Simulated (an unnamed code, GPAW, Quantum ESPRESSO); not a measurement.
# Bands by layer and vacuum level of the (100) face of fcc Ag (10-atom slab), part 2 of 9

Aim: the bands that angle-resolved photoemission would see on the (100) face of fcc Ag (10-atom slab), and the vacuum level.

From the literature, measured:
- Work function, bare Ag(001) substrate: 4.36 eV (photoemission secondary electron cut-off; sputtered and annealed single crystal in UHV). “Tunable Energy Level Alignment in the Multilayers of Carboxylic Acids on Silver”, 2022, arxiv:2204.02141.
- Work function, clean Ag(100) surface: 4.38 eV (synchrotron photoelectron spectroscopy, secondary electron cut-off; sputtered and annealed single crystal in UHV). “Robust Dipolar Layers between Organic Semiconductors and Silver for Energy-Level Alignment”, 2023, arxiv:2312.08233.
- Work function, clean Ag(100): 4.64 eV (photoelectric measurement; bulk silver surface, earlier work; Literature value quoted for comparison). Quoted in “Spatial inhomogeneity and temporal dynamics of a 2D electron gas in interaction with a 2D adatom gas”, 2016, arxiv:1610.05007.

unnamed code, Quantum ESPRESSO 7.5 and GPAW 26.7.0; DFT, PBEsol, plane-wave PAW, default files, scalar-relativistic (the session's first sound run).

So far, work function, upper face (eV): step 3 (relaxation) 4.39.

### Step 4. Layer-resolved bands, DOS and potential (continued)

A(k,E), total over k along the path and E. Zero: Fermi level.

Ten even steps from '_' (0.2 eV⁻¹) to '@' (23.7 eV⁻¹), each cell a mean:
```
______________________________________..____________________
________________________..__..______________________________
____________________________..______....____________________
________________________......____________________________..
________________________::==______________________________--
________________________......____________________________..
____________________________..______________________________
________________________..____..________________________....
________________________________..______..__________________
++--..........::......::________................::......::__
@@@@++------++####++++++++**++++==++****++====**##**++++++**
++**@@**==**********++++++++++==**%%++====++**********++++++
--==++@@%%**%%%%%%%%++==----====##****====++##%%%%%%##++==--
::::::--**##======++%%**++++++##==--++%%####**======++%%**++
..::::==++####++**%%@@@@@@@@%%++==------**%%%%##++**%%@@@@@@
..::==**##==------====++**####++====--==**++++------====++**
--==++##@@++--::::::--::::::--++****++++**++==--::::::--::::
++**##++--++======++==--------++**##%%##++==++==========----
**++::__....--====------------..__......__..::======--------
..________............______________________............____
____________........__________________________........______
______________....____________________________......________
```
Columns: k along the path (Å⁻¹) from 0 to 6.14 (not evenly spaced); rows upwards: E (eV) from -7.7 to 1.40.

A(k,E), top over k along the path and E. Zero: Fermi level.

Values in eV⁻¹, 12 rows by 16 columns, each cell a mean:
```
0.18 0.24 0.22 0.30 0.36 0.24 0.32 0.40 0.26 0.28 0.47 0.23 0.30 0.36 0.24 0.32
0.12 0.26 0.23 0.26 0.28 0.23 0.57 0.85 0.27 0.31 0.41 0.22 0.27 0.28 0.23 0.57
0.04 0.32 0.23 0.19 0.18 0.20 0.66 0.89 0.34 0.37 0.31 0.23 0.18 0.18 0.20 0.66
0.07 0.31 0.29 0.26 0.26 0.26 0.38 0.44 0.46 0.30 0.25 0.28 0.26 0.26 0.26 0.38
0.35 0.34 0.45 0.41 0.38 0.37 0.38 0.15 0.41 0.22 0.26 0.46 0.40 0.38 0.37 0.38
3.55 1.64 1.39 2.39 2.67 1.99 2.05 1.78 1.55 1.70 1.77 1.57 2.36 2.67 1.99 2.05
2.69 4.13 3.30 3.45 3.54 3.06 2.50 2.64 3.21 4.06 2.87 3.06 3.46 3.54 3.06 2.50
0.94 1.62 3.53 2.84 2.45 4.02 3.44 3.12 2.75 1.67 2.91 3.77 2.88 2.45 4.02 3.44
1.31 2.54 3.15 1.84 1.80 1.89 2.64 2.97 2.74 2.30 2.56 2.66 1.82 1.80 1.89 2.64
2.82 2.48 1.74 2.20 2.10 1.98 1.54 1.51 2.16 2.60 2.28 2.02 2.20 2.10 1.98 1.54
0.96 0.24 0.33 0.86 1.00 0.75 0.64 0.54 0.18 0.22 0.18 0.35 0.87 1.00 0.75 0.64
0.08 0.06 0.06 0.41 0.50 0.13 0.06 0.06 0.05 0.06 0.06 0.06 0.39 0.50 0.13 0.06
```
Columns: k along the path (Å⁻¹) from 0 to 6.14 (not evenly spaced); rows upwards: E (eV) from -7.7 to 1.40.

A(k,E), middle over k along the path and E. Zero: Fermi level.

Values in eV⁻¹, 12 rows by 16 columns, each cell a mean:
```
0.3 0.3 0.2 0.2 0.1 0.3 0.3 0.4 0.4 0.4 0.7 0.2 0.2 0.1 0.3 0.3
0.2 0.3 0.3 0.3 0.4 0.2 0.4 0.7 0.3 0.4 0.7 0.3 0.3 0.4 0.2 0.4
0.1 0.4 0.3 0.2 0.2 0.2 1.3 1.6 0.4 0.5 0.4 0.3 0.2 0.2 0.2 1.3
0.1 0.4 0.4 0.3 0.3 0.3 0.5 0.9 0.6 0.4 0.4 0.4 0.3 0.3 0.3 0.5
0.3 0.5 0.6 0.5 0.5 0.5 0.6 0.2 0.7 0.4 0.4 0.6 0.5 0.5 0.5 0.6
5.1 2.4 1.7 2.5 3.0 2.4 2.6 2.3 2.4 2.6 2.9 2.0 2.5 3.0 2.4 2.6
3.4 5.0 4.2 5.0 5.2 4.0 3.3 3.3 3.2 4.3 2.4 3.7 5.0 5.2 4.0 3.3
1.3 2.2 4.3 4.4 3.9 5.8 4.4 4.0 4.3 3.0 4.9 5.1 4.4 3.9 5.8 4.4
1.6 3.6 5.3 2.6 2.6 3.2 4.5 4.9 3.7 2.8 3.1 4.2 2.7 2.6 3.2 4.5
4.3 4.3 3.0 3.1 2.8 2.7 2.3 2.3 4.0 4.7 4.2 3.3 3.0 2.8 2.7 2.3
1.9 0.5 0.7 1.4 1.6 1.4 1.3 1.1 0.3 0.4 0.3 0.7 1.4 1.6 1.4 1.3
0.1 0.1 0.1 0.8 0.8 0.3 0.1 0.1 0.1 0.1 0.1 0.1 0.7 0.8 0.3 0.1
```
Columns: k along the path (Å⁻¹) from 0 to 6.14 (not evenly spaced); rows upwards: E (eV) from -7.7 to 1.40.

Peaks of A(k,E) at the labelled points: for each region the eleven nearest the zero at most, each over 6 % of that point's highest, and the highest may be left out; weight and spread sum the levels within three half widths or 0.3 eV, so near peaks share levels. Peaks of the spectral function, the first 40 of 147 rows:

```tsv
point	weight on	E (eV)	A (1/eV)	weight near the peak	rms spread of levels (eV)
(½,0)	total	-5.58	13.4	6	0.129
(½,0)	total	-5.2	8.338	2	0
(½,0)	total	-4.7	7.502	2	0
(½,0)	total	-4.16	7.786	2	0
(½,0)	total	-3.62	16.04	6	0.083
(½,0)	total	-3.46	12.8	8	0.162
(½,0)	total	-3.08	20.24	10	0.15
(½,0)	total	-2.74	32	14	0.133
(½,0)	top	-5.2	1.685	0.377	0
(½,0)	top	-4.7	1.342	0.345	0
(½,0)	top	-4.16	1.691	0.443	0
(½,0)	top	-3.62	3.115	1.183	0.083
(½,0)	top	-3.46	2.814	1.786	0.167
(½,0)	top	-3.1	4.791	1.919	0.089
(½,0)	top	-2.78	4.884	2.021	0.131
(½,0)	top	-2.48	3.809	2	0.144
(½,0)	middle	-5.88	5.69	3.063	0.157
(½,0)	middle	-5.62	3.309	1.696	0.117
(½,0)	middle	-5.2	2.266	0.559	0
(½,0)	middle	-4.7	2.244	0.607	0
(½,0)	middle	-4.16	2.137	0.539	0
(½,0)	middle	-3.62	5.403	1.793	0.067
(½,0)	middle	-3.22	3.884	2.199	0.166
(½,0)	middle	-2.7	10.41	4.281	0.102
Γ	total	-4.52	11.55	9	0.197
Γ	total	-4.26	10.93	7	0.217
Γ	total	-3.96	18.28	9	0.117
Γ	total	-3.7	23.23	13	0.155
Γ	total	-3.32	19.1	10	0.178
Γ	total	-3.02	19.03	11	0.15
Γ	total	-2.38	5	1	0
Γ	total	-1.2	3.494	1	0
Γ	total	0	3.361	1	0
Γ	total	1.08	3.392	1	0
Γ	top	-4.5	2.445	1.64	0.197
Γ	top	-4.26	2.385	1.436	0.212
Γ	top	-3.96	3.011	1.63	0.112
Γ	top	-3.72	4.51	2.38	0.149
Γ	top	-3.32	3.821	2.045	0.187
Γ	top	-2.92	5.003	2.387	0.107
```

The DOS has structure finer than the step of the table below, so its rows give means over 0.5 eV, whole bins alone (the curve runs from -9.62 to 4.67 eV). Peaks (eV: height): total -5.83: 28.1, -4.53: 36.5, -3.02: 36.0; Ag 4d -4.53: 35.0, -3.02: 35.2; Ag 5s -6.03: 3.68, -0.62: 1.78, 3.27: 1.55, 4.17: 1.75; Ag 5p* 1.07: 1.21, 1.57: 1.69, 3.38: 1.93, 4.38: 2.45.

* holds the states left over by the projection beside any projected weight of its own. Table of DOS by E, zero at the Fermi level; means over each step; values in states/eV/cell:

```tsv
E (eV)	total	Ag 4d	Ag 5s	Ag 5p*
-8.5	0	0	0	0
-8.0	0.0623	9.9e-5	0.0619	2.5e-4
-7.5	0.534	0.00515	0.525	0.00364
-7.0	1.02	0.0512	0.963	0.0106
-6.5	5.61	3.62	1.97	0.0293
-6.0	24.1	20.7	3.35	0.108
-5.5	24.4	22.5	1.69	0.195
-5.0	25.3	24.2	0.891	0.207
-4.5	33.0	31.5	1.12	0.287
-4.0	28.4	27.4	0.832	0.254
-3.5	29.8	29.0	0.673	0.172
-3.0	30.9	30.1	0.714	0.0896
-2.5	5.77	4.81	0.905	0.0559
-2.0	2.24	0.996	1.16	0.0908
-1.5	2.42	0.848	1.40	0.178
-1.0	2.24	0.600	1.38	0.253
-0.5	2.76	0.594	1.64	0.525
0.0	2.64	0.439	1.53	0.680
0.5	2.81	0.370	1.50	0.943
1.0	2.87	0.317	1.46	1.09
1.5	2.80	0.224	1.23	1.34
2.0	2.79	0.182	1.04	1.57
2.5	2.44	0.130	0.819	1.49
3.0	2.86	0.145	1.08	1.63
3.5	3.00	0.140	1.23	1.63
4.0	3.32	0.158	1.42	1.74
```

Sums over each group's atoms; a table of it gives point samples, which can step over narrow peaks. The DOS of the group by E, zero at the Fermi level; 7 of 10 lines; values in states/eV:

```tsv
E (eV)	other layers: Ag 4d	middle: Ag 4d	layer 1: Ag 4d	layer 2: Ag 4d	layer 3: Ag 4d	other layers: Ag 5s	middle: Ag 5s
-9.57	0	0	0	0	0	0	0
-8.97	0	0	0	0	0	0	0
-8.38	0	0	0	0	0	0	0
-7.78	2.2e-4	4.5e-5	6.0e-5	7.6e-5	3.4e-5	0.110	0.0639
-7.38	0.00376	0.00179	8.2e-4	9.5e-4	5.4e-4	0.344	0.110
-6.78	0.0579	0.0227	0.00704	0.0132	0.0112	0.566	0.269
-6.17	7.99	2.72	0.389	1.79	2.22	1.74	0.679
-5.58	11.6	4.51	1.83	3.10	1.87	0.951	0.315
-4.97	11.6	4.92	1.94	2.29	2.38	0.426	0.178
-4.38	15.1	6.37	3.45	2.78	2.69	0.584	0.243
-3.98	13.5	5.42	3.69	1.85	2.69	0.391	0.178
-3.38	14.3	5.00	4.28	2.75	2.26	0.325	0.120
-2.77	9.91	4.01	1.80	1.94	2.16	0.363	0.135
-2.17	0.628	0.265	0.108	0.133	0.127	0.617	0.211
-1.57	0.439	0.191	0.0596	0.0922	0.0908	0.672	0.257
-0.97	0.278	0.117	0.0403	0.0652	0.0555	0.639	0.244
-0.57	0.327	0.143	0.0442	0.0677	0.0710	0.870	0.349
0.03	0.212	0.0872	0.0298	0.0483	0.0469	0.750	0.247
0.62	0.175	0.0780	0.0223	0.0357	0.0377	0.726	0.260
1.23	0.109	0.0427	0.0167	0.0234	0.0224	0.535	0.188
1.82	0.0986	0.0428	0.0130	0.0209	0.0204	0.534	0.200
2.42	0.0680	0.0280	0.00972	0.0151	0.0138	0.425	0.150
2.83	0.0533	0.0195	0.0116	0.0112	0.0112	0.368	0.101
3.42	0.0802	0.0211	0.0238	0.0174	0.0150	0.682	0.172
4.03	0.0809	0.0489	0.0116	0.0119	0.0154	0.715	0.378
4.62	0.0503	0.0293	0.00586	0.00685	0.00995	0.471	0.363
```

This run's widths, added to any smearing of the DOS itself: Gaussian 0.1 eV, Lorentzian 0.05 eV plus 0.03 an eV of depth. The intensity by binding energy, zero at the Fermi level; values in % of the maximum within 13 eV:

```tsv
binding energy (eV)	21.2 eV	100 eV	1486.7 eV	5414.7 eV	5950 eV
-1.0	0.348	0.344	0.358	0.398	0.406
-0.5	0.449	0.452	0.465	0.551	0.568
0.0	1.53	1.99	1.83	4.22	4.69
0.5	2.94	3.79	3.64	8.38	9.32
1.0	3.04	3.92	3.69	7.51	8.27
1.5	4.37	5.09	5.15	9.13	9.92
2.0	5.97	6.64	6.57	9.71	10.3
2.5	17.8	18.3	18.0	19.8	20.2
3.0	97.4	93.7	98.0	96.9	96.6
3.5	95.3	97.8	92.6	90.6	90.3
4.0	89.2	89.5	88.0	87.1	87.0
4.5	96.8	91.4	98.9	99.2	99.2
5.0	73.3	67.6	75.9	76.7	76.8
5.5	67.7	63.6	69.9	72.7	73.2
6.0	54.9	46.3	60.8	68.4	69.7
6.5	13.6	11.9	15.7	20.7	21.6
7.0	3.19	3.30	3.84	6.52	7.06
7.5	1.60	1.69	1.93	3.41	3.71
8.0	1.00	0.964	1.11	1.48	1.56
8.5	0.704	0.660	0.753	0.876	0.900
9.0	0.528	0.494	0.559	0.629	0.643
9.5	0.413	0.387	0.435	0.482	0.491
```

Maxima picked by a test of local sharpness, so broad peaks and shoulders can be missing; peaks within 0.45 eV of a curve's cut are left out. Valence peaks, by row:

```tsv
photon energy (eV)	binding energy (eV)	height (% of the maximum within 13 eV)	main shell	its share (%)
21.2	4.5	97.31	Ag 4d	99.76
21.2	3.05	100	Ag 4d	99.89
100	4.45	91.87	Ag 4d	99.05
100	3.3	100	Ag 4d	99.34
1487	5.7	71.52	Ag 4d	98.13
1487	4.55	99.58	Ag 4d	99.34
1487	3.7	93.91	Ag 4d	99.51
1487	3.05	100	Ag 4d	99.57
5415	5.75	76.84	Ag 4d	89.02
5415	4.55	100	Ag 4d	96.1
5415	3.7	92.42	Ag 4d	97.1
5415	3.05	98.53	Ag 4d	97.43
5415	1.45	9.338	Ag 5s	53.99
5415	0.6	8.625	Ag 5s	66.16
5950	5.75	77.82	Ag 4d	87.34
5950	4.55	100	Ag 4d	95.45
5950	3.7	92.22	Ag 4d	96.61
5950	3.05	98.28	Ag 4d	97
5950	1.45	10.17	Ag 5s	57.92
5950	0.6	9.591	Ag 5s	69.51
```

The planar mean, electrostatic potential oscillates, so the rows of the table below give means over windows of 2.03 Å about each position, cut where the curve ends. Its maxima inside the range that stand out by 2 % of the span (Å: eV): 7.7: -1.61, 9.6: -1.08, 11.6: -1.14, 13.7: -0.747, 15.7: -0.741, 17.7: -0.747, 19.8: -1.14, 21.8: -1.08, 23.7: -1.61. Its minima: 6.7: -10.2, 8.6: -10.4, 10.6: -10.4, 12.6: -10.4, 14.7: -10.4, 16.7: -10.4, 18.7: -10.4, 20.8: -10.4, 22.8: -10.4, 24.7: -10.2.

From the Fermi level. The planar mean, electrostatic potential by z; means over each step:

```tsv
z (Å)	planar mean, electrostatic potential (eV)
1.01	4.38
3.04	4.37
5.08	2.49
7.11	-6.17
9.14	-6.14
11.17	-6.16
13.20	-5.95
15.23	-5.92
17.26	-5.93
19.29	-6.16
21.32	-6.11
23.35	-6.34
25.38	-3.47
27.41	4.27
29.44	4.38
```

Shapes are the site's partial DOS without matrix elements, which overweights lines from ligand s bands. Table of intensity, Ag L-beta2 by emission energy less the core level's binding energy, zero at the Fermi level; read off at these points:

```tsv
emission energy less the core level's binding energy (eV)	intensity, Ag L-beta2 (% of the unpolarised maximum)
-9.62	9.02
-9.32	10.2
-9.03	11.6
-8.72	13.4
-8.43	15.5
-8.12	18.3
-7.83	21.7
-7.53	26.1
-7.22	31.7
-6.92	38.8
-6.62	47.2
-6.33	56.8
-6.03	66.6
-5.72	75.9
-5.42	84.0
-5.12	90.6
-4.83	95.7
-4.53	98.9
-4.22	100.0
-4.03	99.5
-3.73	96.9
-3.42	91.8
-3.12	84.0
-2.83	74.1
-2.52	63.0
-2.23	52.2
-1.93	42.9
-1.62	35.3
-1.32	29.3
-1.02	24.5
-0.72	20.7
-0.42	17.7
-0.12	15.2
-0.03	14.4
0.17	13.1
0.47	11.4
0.78	9.98
1.07	8.81
1.38	7.83
```

Recipe: projected DOS times atomic cross section and asymmetry factor (linear light, 0° from the polarisation), occupied states only, Fermi edge at 300 K, a Lorentzian width of 0.05 eV growing by 0.03 eV per eV of binding energy, and a resolution of 0.1 eV. Each atom is damped by exp[−depth/(λ cos θ)], θ = 60° from the normal, λ from the universal curve. Curves are cut 10 eV under the photon energy, above any shell that the free atom's threshold puts out of reach, or at the lower edge of the window: 9.7 eV at 21.2 eV, 9.7 eV at 100 eV, 9.7 eV at 1486.7 eV, 9.7 eV at 5414.7 eV and 9.7 eV at 5950 eV. A star in tables and legends marks shells that hold the states left over by the projection (1.1 % of the filled ones), a stand-in for orbitals that the files don't project on. Matrix elements of the solid and inelastic losses aren't modelled, nor non-dipole terms, which matter above 3 keV.

How the area divides among the shells (%):

```tsv
shell	21.2 eV	100 eV	1486.7 eV	5414.7 eV	5950 eV
Ag 5s	0.2	2.7	1.7	9.8	11.3
Ag 4d	99.5	97.2	98.2	90.0	88.4
```

Cross sections used, in Mb an electron:

```tsv
shell	21.2 eV	100 eV	1486.7 eV	5414.7 eV	5950 eV
Ag 5s	0.011	0.015	2.7e-4	2.4e-5	1.9e-5
Ag 4d	1.9	0.054	0.0021	3.5e-5	2.5e-5
```

Regions along c: top from 21.8 to 28.7 Å, middle from 12.7 to 18.7 Å.

States with weight above 0.08 nearest the zero at (½,0) of the zone, within the window kept, -7.8 to 1.4 eV (levels that the program groups as degenerate share a row):

```tsv
E (eV)	weight, total	weight, top	weight, middle
-3.23	2.00	0.60	0.67
-3.11	2.00	0.54	0.24
-3.06	2.00	0.55	0.21
-2.96	2.00	0.23	0.77
-2.79	2.00	0.24	0.82
-2.77	2.00	1.00	0.00
-2.73	2.00	0.00	0.00
-2.72	2.00	0.00	0.69
-2.69	2.00	0.00	2.00
-2.48	2.00	1.00	0.00
```

States with weight above 0.08 nearest the zero at (0,½) of the zone, within the window kept, -7.8 to 1.4 eV (levels that the program groups as degenerate share a row):

```tsv
E (eV)	weight, total	weight, top	weight, middle
-3.25	2.00	0.54	0.30
-3.14	2.00	0.54	0.75
-2.98	2.00	0.28	0.69
-2.98	2.00	0.58	0.21
-2.91	2.00	0.32	0.65
-0.57	2.00	0.23	0.41
-0.56	2.00	0.10	0.71
-0.51	2.00	0.12	1.37
-0.48	2.00	0.63	0.35
0.08	2.00	0.93	0.01
```

States with weight above 0.08 nearest the zero at (½,½) of the zone, within the window kept, -7.8 to 1.4 eV (levels that the program groups as degenerate share a row):

```tsv
E (eV)	weight, total	weight, top	weight, middle
-3.25	2.00	0.54	0.30
-3.14	2.00	0.54	0.75
-2.98	2.00	0.28	0.69
-2.98	2.00	0.58	0.21
-2.91	2.00	0.32	0.65
-0.57	2.00	0.23	0.41
-0.56	2.00	0.10	0.71
-0.51	2.00	0.12	1.37
-0.48	2.00	0.63	0.35
0.08	2.00	0.93	0.01
```

The largest force component on a free atom is 0.021 eV/Å, so the atoms are at rest for these settings too. At the Fermi level the DOS is 2.61 states/eV a cell.

Run time: 22 s on 8 threads of Arm Neoverse V2, shared host (unnamed code, SCF, states at listed k-points and DOS, PBEsol, Ag, 10 atoms, k-mesh 18×18×1, cutoff 420 eV).

(Continued in part 3 of 9.)

[Logs are printed without paths, hosts, clocks, repeated set-up lines and the standing remarks that a program may print on its own settings, such as how far it seeks lower states.]

[Hosts, paths, dates, database ids (printed as entryN), source tags and the programs' standing remarks are cut or masked in the printed files.]

[Maps of the electrostatic potential energy from the unnamed code leave out the sawtooth potential of an applied field or a dipole correction, so their vacuum need not be flat; work functions include it.]
